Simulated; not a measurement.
**Bands, cutoff and cost in G0W0 for SiO2 (Ima2)**

Aim: see how the G0W0 gap of SiO2 (Ima2) on LDA moves with empty bands and screening cutoff, and what each rung costs.

Calculated with an electronic-structure code; G0W0 on LDA, plane waves, PAW; PAW set soft_1.

### Step 1. Set-up

Symmetry: Ima2, No. 46, orthorhombic system. Conventional cell: a = 10.217 Å, b = 7.958 Å, c = 4.957 Å, α = 90.00°, β = 90.00°, γ = 90.00°. Nearest to Si lie 4 O at 1.61 to 1.62 Å. Nearest to O lie 2 Si at 1.62 Å. Nearest to O lie 2 Si at 1.61 Å. Farther neighbours and most contacts between anions are not listed.

The cell and positions come from the Crystallography Open Database and are kept as given unless a step says otherwise.

### Step 2. 166 empty bands, screening to 51 eV

G0W0 replaces the xc potential by the self-energy, built once from these orbitals. Only a window of levels is corrected, while the sums run over the empty bands that the input names. This step takes PAW set soft_1 files.

Input file input.yaml:

```yaml
crystal:
  lattice:
    - [-5.1085, 3.97895, 2.47825]
    - [5.1085, -3.97895, 2.47825]
    - [5.1085, 3.97895, -2.47825]
  atoms:
    - { symbol: Si, position: [0.8566, 0.60183, 0.45843] }
    - { symbol: Si, position: [0.1434, 0.39817, 0.54157] }
    - { symbol: Si, position: [0.8566, 0.89817, 0.75477] }
    - { symbol: Si, position: [0.1434, 0.10183, 0.24523] }
    - { symbol: O, position: [0.87536, 0.7641, 0.26992] }
    - { symbol: O, position: [0.49418, 0.60544, 0.73008] }
    - { symbol: O, position: [0.87536, 0.10544, 0.61126] }
    - { symbol: O, position: [0.49418, 0.2641, 0.38874] }
    - { symbol: O, position: [0.9661, 0.79157, 0.67453] }
    - { symbol: O, position: [0.11704, 0.29157, 0.32547] }
    - { symbol: O, position: [0.09431, 0.59431, 0.5] }
    - { symbol: O, position: [0.09431, 0.09431, 0.0] }
kpoints:
  mp_grid: { grid: [4, 4, 4] }
hamiltonian:
  xc: lda
  pseudopotentials: { kind: paw, paw: { folder: soft_1 }, xc_functional: pbe }
scf:
  occupations: { method: fixed }
gw:
  n_empty_bands: 166
  ecut_chi: 51
  qp_bands: [v4, c4]
  qp_kpoints: band_edges
  screening: { model: contour_deformation }
```

Command:

```console
> dft run input.yaml --threads 3 --pin off --max-ram 92160MiB --backend cuda --events-out ev --progress --plain --runs-dir out --devices 1 --max-vram 13GiB
```

Numbers of over 12 decimals in the logs are rounded to 6 here.

Output:

```text
GPUs: using 1 of 1 available (devices: 1).
Engine: dft, x86_64-unknown-linux-gnu
Pseudopotentials: kind: paw
Pseudopotential: Si, paw, valence charge 4, recommended cutoff 420 eV (normal), soft_1/Si.paw
Pseudopotential: O, paw, valence charge 6, recommended cutoff 420 eV (normal), soft_1/O.paw
Functional definition: SPW92
  exchange = slater_x
  correlation = pw_c
device memory: the entry about to start is reckoned to put 3.7 GiB on a device that reports 43.6 GiB free (of which the cap on the GPU budget leaves the run 13.0 GiB)
GPU FFT provider: cuFFT
GPU libraries: cuBLAS 13.8.2, cuFFT 12.4.0, cuSOLVER 12.3.4
Crystal: 12 atoms, lattice volume = 201.496 Å³
Basis set: ecut = 420 eV, 3965 PW (Γ)
Bands: 44, of which v1, the nominal top of the filled ones, is band 32 counted from 1 (31 counted from 0)
Symmetry: 4 space group operations
Space group: Ima2 (ITA 46), of the structure as read, at distance tolerance 5.9e-5 Å
k-points: 18 of 64 (time reversal used)
Non-local potential: Si, projectors of the file, l = 0: 2, l = 1: 2, l = 2: 1
Non-local potential: O, projectors of the file, l = 0: 2, l = 1: 2, l = 2: 1
PAW form: soft (Blöchl's): semilocal exchange-correlation on the pseudo side does not see the compensation charge
PAW frozen core: Si, regenerated for the run's functional, and the local potential with it (the file was generated under x = pbe(κ = 0.804, μ = 0.219515), c = pbe(β = 0.066725))
PAW frozen core: O, regenerated for the run's functional, and the local potential with it (the file was generated under x = pbe(κ = 0.804, μ = 0.219515), c = pbe(β = 0.066725))
PAW one-centre angular grid: Si, 110 points (default); XC on 64 Gauss nodes
PAW one-centre angular grid: O, 110 points (default); XC on 64 Gauss nodes
Initial density: superposition of atomic densities (chi_scale 0.1, normalization cell, long waves kept (reshape's long-wave potential 0.04 eV rms))
Initial wavefunctions: pseudopotential atomic-orbital guess
GPU buffer pool allocated for 110592 grid points (all kernels)
GPU transforms: local potential and band sums: pruned to the plane-wave sphere, on 48×48×48
Functional: x = slater, c = lda
SCF iter   1: F=—  HF=-6896.831460 eV  |F-HF|=—  |Δ(HF+E_count)|=         —  Δρ=1.08e-1  dr2=2.11e1  ethr=3.10e-3  ⟨swp⟩=4.9  Hψ=3246  notcnv=0  defer=148
preconditioner: auto → Resta (q_TF=auto, 2.254 Å⁻¹)  ε∞=2.4  [insulator: Δε(μ)=7.283 eV  Ē_g=17.664 eV  n_scr=44 (ndim 8)  ℏωp=20.9 eV  f_vac=0.247  ε∞_Penn≈2.4]
SCF iter   2: F=—  HF=-6890.914782 eV  |F-HF|=—  |Δ(HF+E_count)|=    5.92e0  Δρ=3.93e-2  dr2=1.25e0  ethr=3.10e-3  ⟨swp⟩=3.9  Hψ=2175  notcnv=0  defer=152
SCF iter   3: F=—  HF=-6890.623517 eV  |F-HF|=—  |Δ(HF+E_count)|=   2.91e-1  Δρ=1.73e-2  dr2=3.70e-1  ethr=1.95e-3  ⟨swp⟩=3.0  Hψ=1188  notcnv=0  defer=172
SCF iter   4: F=—  HF=-6890.538854 eV  |F-HF|=—  |Δ(HF+E_count)|=   8.47e-2  Δρ=1.51e-3  dr2=6.92e-3  ethr=5.78e-4  ⟨swp⟩=3.4  Hψ=1289  notcnv=0  defer=177
SCF iter   5: F=—  HF=-6890.542500 eV  |F-HF|=—  |Δ(HF+E_count)|=   3.65e-3  Δρ=9.17e-4  dr2=1.53e-3  ethr=1.08e-5  ⟨swp⟩=3.6  Hψ=1417  notcnv=0  defer=180
SCF iter   6: F=—  HF=-6890.542715 eV  |F-HF|=—  |Δ(HF+E_count)|=   2.15e-4  Δρ=3.62e-4  dr2=2.71e-4  ethr=2.39e-6  ⟨swp⟩=2.4  Hψ=1261  notcnv=0  defer=180
SCF iter   7: F=—  HF=-6890.542910 eV  |F-HF|=—  |Δ(HF+E_count)|=   1.94e-4  Δρ=6.05e-5  dr2=1.61e-5  ethr=4.24e-7  ⟨swp⟩=2.3  Hψ=1168  notcnv=0  defer=180
SCF iter   8: F=—  HF=-6890.542973 eV  |F-HF|=—  |Δ(HF+E_count)|=   6.31e-5  Δρ=1.30e-5  dr2=6.18e-7  ethr=2.51e-8  ⟨swp⟩=2.0  Hψ=1092  notcnv=0  defer=167
SCF iter   9: F=—  HF=-6890.542976 eV  |F-HF|=—  |Δ(HF+E_count)|=   3.29e-6  Δρ=1.13e-5  dr2=1.99e-7  ethr=1.56e-10  ⟨swp⟩=15.1  Hψ=4452  notcnv=0
SCF iter  10: F=-6890.542976 eV  HF=-6890.542976 eV  |F-HF|=8.23e-9  |Δ(HF+E_count)|=   1.98e-8  Δρ=3.17e-6  dr2=1.64e-8  ethr=1.56e-10  ⟨swp⟩=4.1  Hψ=2402  notcnv=0
SCF 1 converged in 10 iterations: F = -6890.542976 eV  dr2 = 1.64e-8
  greatest PAW one-centre occupation: 0.856 electrons in one spin orbital (limit 2), on the O atom at site 7 (counted from 0), in its partial waves of l = 0
device memory: the entry about to start is reckoned to put 4.7 GiB (of the 4.8 GiB reckoned in all, the device holds 0.1 GiB already) on a device that reports 38.7 GiB free (of which the cap on the GPU budget leaves the run 12.9 GiB)
NSCF: frozen V_eff on 18 k-points
the band table was solved once the SCF had ended and its energy, with any forces and stress, was formed, with the checks that follow a solve (3606 applications of the Hamiltonian). They found nothing against the state; the energy, forces and stress were not computed again (output.eigenvalues in the input reference)
device memory: the entry about to start is reckoned to put 4.8 GiB on a device that reports 39.3 GiB free (of which the cap on the GPU budget leaves the run 13.0 GiB)
NSCF: frozen V_eff on 18 k-points
G₀W₀ screening: q 1/18
[... further progress lines ...]
device memory: the entry about to start is reckoned to put 0.9 GiB on a device that reports 38.6 GiB free (of which the cap on the GPU budget leaves the run 13.0 GiB)
NSCF: frozen V_eff on 1 k-points
device memory: the entry about to start is reckoned to put 0.9 GiB on a device that reports 40.1 GiB free (of which the cap on the GPU budget leaves the run 13.0 GiB)
NSCF: frozen V_eff on 1 k-points
device memory: the entry about to start is reckoned to put 0.9 GiB on a device that reports 40.1 GiB free (of which the cap on the GPU budget leaves the run 13.0 GiB)
NSCF: frozen V_eff on 1 k-points
SCF converged after 10 iterations
Free energy (F): -6890.542976 eV
Harris-Foulkes:  -6890.542976 eV  (|F-HF|=8.23e-9)
Internal energy: -6890.542976 eV  (E = F + TS)
E sigma→0 (E₀):  -6890.542976 eV
Fermi energy:    -0.399585 eV
--- Per-component energies (eV) ---
  E_band       = -459.170943
  E_kinetic    = 1543.949096
  E_local      = -5680.254351  (includes V_loc(G=0)·N_el)
  E_nonlocal   = 527.863614
  E_hartree    = 2222.404762
  E_xc         = -789.611689
  E_vxc        = -919.862545  (∫ρ·V_xc dr)
  E_paw        = -3163.713032  (= ΣΔE_a)
  E_vpaw       = -375.684095  (= ΣTr[D̂ρ^β])
  E_aug_tail   = 0.006818  (compensation charges beyond the density's cutoff)
  E_ewald      = -1552.300889
  E_core_change = 1.112695  (= ΣΔE_core)
  E_smearing   = -0.000000  (= −TS)
  E_closure    = -0.000000  (closes the sum)
  Σ components = -6890.542976   (vs F -6890.542976, Δ=0.00e0)
--- Band table (eV; the first three rows and the last of 18) ---
  k-point 0: bands = [... 28 lower, -1.2637, -1.1095, -0.8448, -0.6832, 5.2285, 8.6747, 8.6933, 8.7502, ... 8 higher]
  k-point 1: bands = [... 28 lower, -1.2822, -1.0408, -0.8134, -0.6249, 5.5983, 7.8210, 8.6565, 8.7221, ... 8 higher]
  k-point 2: bands = [... 28 lower, -1.1184, -1.1121, -0.7222, -0.5875, 6.2869, 6.9121, 8.5869, 8.6902, ... 8 higher]
  k-point 17: bands = [... 28 lower, -1.3955, -0.9810, -0.5105, -0.4875, 7.0862, 7.1689, 7.8616, 8.0395, ... 8 higher]
--- G₀W₀: contour deformation, 5 samples at zero and on the imaginary axis and 2 off it, 64 q-points, 166 empty bands' worth ---
  eigenvalues of the whole cell's RPA ε∞ on this k-mesh (on a slab, of 1 + 4πα/V) = 1.9809, 2.0440, 2.0789; static W/v taken at q = 0 is 0.489877
  gw.qp_kpoints: band_edges: 18 of 18 stored k-points solved, in 1 pass; an edge of the gap read off the rows below is read off those points alone
    ik  band        ε_KS         Σx   Σc(E_QP)       V_xc       Z   E_QP_lin       E_QP  E_QP is
     0    29     -1.2637   -26.0569     4.3953   -20.0979  0.8122    -2.8505    -2.8273  root
     0    30     -1.1095   -26.0577     4.3223   -20.2117  0.8149    -2.6544    -2.6331  root
     0    31     -0.8448   -26.5283     4.3389   -20.7179  0.8157    -2.3354    -2.3162  root
     0    32     -0.6832   -26.2659     4.3128   -20.4691  0.8156    -2.1868    -2.1671  root
     0    33      5.2285    -6.2643    -2.8983   -10.7038  0.8831     6.7825     6.7697  root
     0    34      8.6747    -5.4006    -3.1467   -10.5791  0.8686    10.7346    10.7065  root
     0    35      8.6933    -5.8934    -3.0436   -10.8336  0.8798    10.6126    10.5898  root
     0    36      8.7502    -8.7380    -3.5568   -14.7399  0.8579    11.2404    11.1951  root
     1    29     -1.2822   -26.0168     4.3706   -20.0810  0.8129    -2.8705    -2.8474  root
     1    30     -1.0408   -26.3396     4.3401   -20.5014  0.8148    -2.5591    -2.5389  root
     1    31     -0.8134   -26.3972     4.3199   -20.5964  0.8159    -2.3137    -2.2942  root
     1    32     -0.6249   -26.3349     4.3109   -20.5482  0.8160    -2.1200    -2.1007  root
     1    33      5.5983    -6.5474    -2.9069   -11.0668  0.8806     7.2251     7.2108  root
     1    34      7.8210    -6.2222    -2.8469   -10.8439  0.8765     9.6157     9.5958  root
     1    35      8.6565    -7.2252    -3.6310   -13.2952  0.8623    11.1379    11.0954  root
     1    36      8.7221    -6.3744    -3.3365   -11.9457  0.8658    10.9915    10.9569  root
     2    29     -1.1184   -26.2945     4.3602   -20.4116  0.8143    -2.6623    -2.6411  root
     2    30     -1.1121   -26.2578     4.3383   -20.3935  0.8147    -2.6593    -2.6381  root
     2    31     -0.7222   -26.4380     4.3043   -20.6651  0.8164    -2.2098    -2.1908  root
     2    32     -0.5875   -26.3650     4.3073   -20.5885  0.8163    -2.0757    -2.0566  root
     2    33      6.2869    -7.6619    -3.1617   -12.7190  0.8713     8.2041     8.1823  root
     2    34      6.9121    -5.1411    -2.4911    -9.0592  0.8870     8.3505     8.3391  root
     2    35      8.5869    -7.6117    -3.5123   -13.4900  0.8623    10.9929    10.9528  root
     2    36      8.6902    -6.8872    -3.6087   -12.9390  0.8632    11.1754    11.1333  root
[...]
17    29     -1.3955   -25.8209     4.3409   -19.9142  0.8137    -2.9843    -2.9612  root
    17    30     -0.9810   -26.5749     4.3710   -20.7216  0.8146    -2.4829    -2.4632  root
    17    31     -0.5105   -26.4326     4.3075   -20.6618  0.8167    -1.9925    -1.9737  root
    17    32     -0.4875   -26.6475     4.3150   -20.8833  0.8169    -1.9549    -1.9367  root
    17    33      7.0862    -7.9279    -3.1994   -13.1166  0.8686     9.1009     9.0755  root
    17    34      7.1689    -7.0701    -2.9779   -11.9223  0.8717     9.0652     9.0431  root
    17    35      7.8616    -4.7100    -2.5031    -8.6928  0.8863     9.3542     9.3413  root
    17    36      8.0395    -7.7468    -3.1458   -12.9888  0.8656    10.1656    10.1357  root
```

It took 41 s on 1 × NVIDIA H100 80GB HBM3 (shared by 6 runs) with 3 threads of AMD EPYC 7R13 (Zen 3), shared host; peak memory 1.4 GiB; 61 s of CPU time.

This step gave:

```
bands summed                                 : 198
RPA ε∞ on this mesh (eigenvalues)            : 1.981, 2.044, 2.079
plane waves in the screening matrix          : 163
q-points in the mesh                         : 64
G0W0 gap on the mesh                         : 8.601 eV
k of the valence top                         : 0, -0.5, -0.5
k of the conduction bottom                   : 0, 0, 0
starting gap on the mesh                     : 5.628 eV
Z at the valence top                         : 0.8167
Z at the conduction bottom                   : 0.8831
least direct G0W0 gap on the computed points : 8.937 eV
```

The gap on the mesh goes from 5.63 eV to 8.60 eV, a correction of +2.97 eV. Between the two edge states, bare exchange in place of the xc potential would open the gap by 10.20 eV, and correlation takes back 7.22 eV.

### Step 3. 471 empty bands, screening to 102 eV

Another rung: the empty bands reach about as high as the screening cutoff, so the two stay in balance.

Changes to input.yaml since step 2:

```diff
@@ -26,4 +26,4 @@
 gw:
-  n_empty_bands: 166
-  ecut_chi: 51
+  n_empty_bands: 471
+  ecut_chi: 102
   qp_bands: [v4, c4]
```

Output:

```text
GPUs: using 1 of 1 available (devices: 1).
[...]
GPU FFT provider: cuFFT
GPU libraries: cuBLAS 13.8.2, cuFFT 12.4.0, cuSOLVER 12.3.4
Crystal: 12 atoms, lattice volume = 201.496 Å³
Basis set: ecut = 420 eV, 3965 PW (Γ)
Bands: 44, of which v1, the nominal top of the filled ones, is band 32 counted from 1 (31 counted from 0)
Symmetry: 4 space group operations
[...]
k-points: 18 of 64 (time reversal used)
[...]
GPU buffer pool allocated for 110592 grid points (all kernels)
[...]
SCF iter   1: F=—  HF=-6896.831460 eV  |F-HF|=—  |Δ(HF+E_count)|=         —  Δρ=1.08e-1  dr2=2.11e1  ethr=3.10e-3  ⟨swp⟩=4.9  Hψ=3246  notcnv=0  defer=148
[...]
SCF iter  10: F=-6890.542976 eV  HF=-6890.542976 eV  |F-HF|=8.23e-9  |Δ(HF+E_count)|=   1.98e-8  Δρ=3.17e-6  dr2=1.64e-8  ethr=1.56e-10  ⟨swp⟩=4.1  Hψ=2402  notcnv=0
SCF 1 converged in 10 iterations: F = -6890.542976 eV  dr2 = 1.64e-8
[...]
NSCF: frozen V_eff on 18 k-points
[...]
G₀W₀ screening: q 1/18
[... further progress lines ...]
[...]
SCF converged after 10 iterations
Free energy (F): -6890.542976 eV
[...]
Internal energy: -6890.542976 eV  (E = F + TS)
E sigma→0 (E₀):  -6890.542976 eV
Fermi energy:    -0.399585 eV
[...]
--- Band table (eV; the first three rows and the last of 18) ---
  k-point 0: bands = [... 28 lower, -1.2637, -1.1095, -0.8448, -0.6832, 5.2285, 8.6747, 8.6933, 8.7502, ... 8 higher]
  k-point 1: bands = [... 28 lower, -1.2822, -1.0408, -0.8134, -0.6249, 5.5983, 7.8210, 8.6565, 8.7221, ... 8 higher]
  k-point 2: bands = [... 28 lower, -1.1184, -1.1121, -0.7222, -0.5875, 6.2869, 6.9121, 8.5869, 8.6902, ... 8 higher]
  k-point 17: bands = [... 28 lower, -1.3955, -0.9810, -0.5105, -0.4875, 7.0862, 7.1689, 7.8616, 8.0395, ... 8 higher]
[...]
bands read: the sum over 503 bands ends inside a degenerate multiplet in 2 slots, whose members it reads at an even weight; the widest, k=7: bands 503 to 504 (counted from 1) at 1/2 each
[...]
0    29     -1.2637   -26.0569     4.2260   -20.0979  0.8037    -3.0248    -2.9966  root
     0    30     -1.1095   -26.0577     4.1463   -20.2117  0.8063    -2.8352    -2.8091  root
     0    31     -0.8448   -26.5283     4.1591   -20.7179  0.8066    -2.5198    -2.4960  root
     0    32     -0.6832   -26.2659     4.1405   -20.4691  0.8065    -2.3636    -2.3394  root
     0    33      5.2285    -6.2643    -2.9599   -10.7038  0.8792     6.7194     6.7081  root
     0    34      8.6747    -5.4006    -3.3543   -10.5791  0.8647    10.5209    10.4988  root
     0    35      8.6933    -5.8934    -3.2225   -10.8336  0.8763    10.4291    10.4109  root
     0    36      8.7502    -8.7380    -3.7897   -14.7399  0.8518    10.9979    10.9623  root
[...]
17    33      7.0862    -7.9279    -3.3271   -13.1166  0.8634     8.9693     8.9478  root
    17    34      7.1689    -7.0701    -3.1143   -11.9223  0.8670     8.9250     8.9068  root
    17    35      7.8616    -4.7100    -2.6141    -8.6928  0.8831     9.2410     9.2303  root
    17    36      8.0395    -7.7468    -3.3090   -12.9888  0.8603     9.9970     9.9725  root
```

It took 66 s on 1 × NVIDIA H100 80GB HBM3 (shared by 6 runs) with 3 threads; peak memory 2.4 GiB.

This step gave:

```
bands summed                                 : 503
RPA ε∞ on this mesh (eigenvalues)            : 1.976, 2.036, 2.074
plane waves in the screening matrix          : 483
q-points in the mesh                         : 64
G0W0 gap on the mesh                         : 8.716 eV
k of the valence top                         : 0, -0.5, -0.5
k of the conduction bottom                   : 0, 0, 0
starting gap on the mesh                     : 5.628 eV
Z at the valence top                         : 0.8071
Z at the conduction bottom                   : 0.8792
least direct G0W0 gap on the computed points : 9.048 eV
```

Against the run with 4×4×4 mesh, 166 empty bands, screening to 51 eV, PAW set soft_1 files, the gap moves by +0.12 eV.

### Step 4. 1014 empty bands, screening to 170 eV

Changes to input.yaml since step 3:

```diff
@@ -26,4 +26,4 @@
 gw:
-  n_empty_bands: 471
-  ecut_chi: 102
+  n_empty_bands: 1014
+  ecut_chi: 170.0
   qp_bands: [v4, c4]
```

Output:

```text
GPUs: using 1 of 1 available (devices: 1).
[...]
GPU FFT provider: cuFFT
GPU libraries: cuBLAS 13.8.2, cuFFT 12.4.0, cuSOLVER 12.3.4
Crystal: 12 atoms, lattice volume = 201.496 Å³
Basis set: ecut = 420 eV, 3965 PW (Γ)
Bands: 44, of which v1, the nominal top of the filled ones, is band 32 counted from 1 (31 counted from 0)
Symmetry: 4 space group operations
[...]
k-points: 18 of 64 (time reversal used)
[...]
0    36      8.7502    -8.7380    -3.9135   -14.7399  0.8501    10.8695    10.8385  root
[...]
17    33      7.0862    -7.9279    -3.4118   -13.1166  0.8615     8.8821     8.8631  root
    17    34      7.1689    -7.0701    -3.2070   -11.9223  0.8654     8.8299     8.8141  root
    17    35      7.8616    -4.7100    -2.6857    -8.6928  0.8823     9.1681     9.1587  root
    17    36      8.0395    -7.7468    -3.4073   -12.9888  0.8588     9.8957     9.8742  root
[key lines of the parts left out:]
SCF converged after 10 iterations
Free energy (F): -6890.542976 eV
Fermi energy:    -0.399585 eV
```

Wall time 4.2 min (1 × NVIDIA H100 80GB HBM3 (shared by 6 runs) with 3 threads); peak memory 5.3 GiB.

Numbers from this step:

* bands summed: 1046
* RPA ε∞ on this mesh (eigenvalues): 1.965, 2.025, 2.060
* plane waves in the screening matrix: 1007
* G0W0 gap on the mesh: 8.927 eV
* k of the valence top: 0, -0.5, -0.5
* k of the conduction bottom: 0, 0, 0
* starting gap on the mesh: 5.628 eV
* least direct G0W0 gap on the computed points: 9.248 eV

Against the run with 4×4×4 mesh, 471 empty bands, screening to 102 eV, PAW set soft_1 files, the gap moves by +0.21 eV.

(Continued in part 2 of 2.)

[Paths, hosts, dates, memory and timing lines, banners, echoed tables and standing remarks are left out of the program output.]

[Logs are printed without paths, hosts, clocks, repeated set-up lines and the standing remarks that a program may print on its own settings, such as how far it seeks lower states.]

[Runs of the session that timed out or met a known fault of the program may be left out.]

[Cells called generated may have been cut or substituted from an entry of the Crystallography Open Database or the Materials Project.]

[Hosts, paths, dates, database ids (printed as entryN), source tags and the programs' standing remarks are cut or masked in the printed files.]
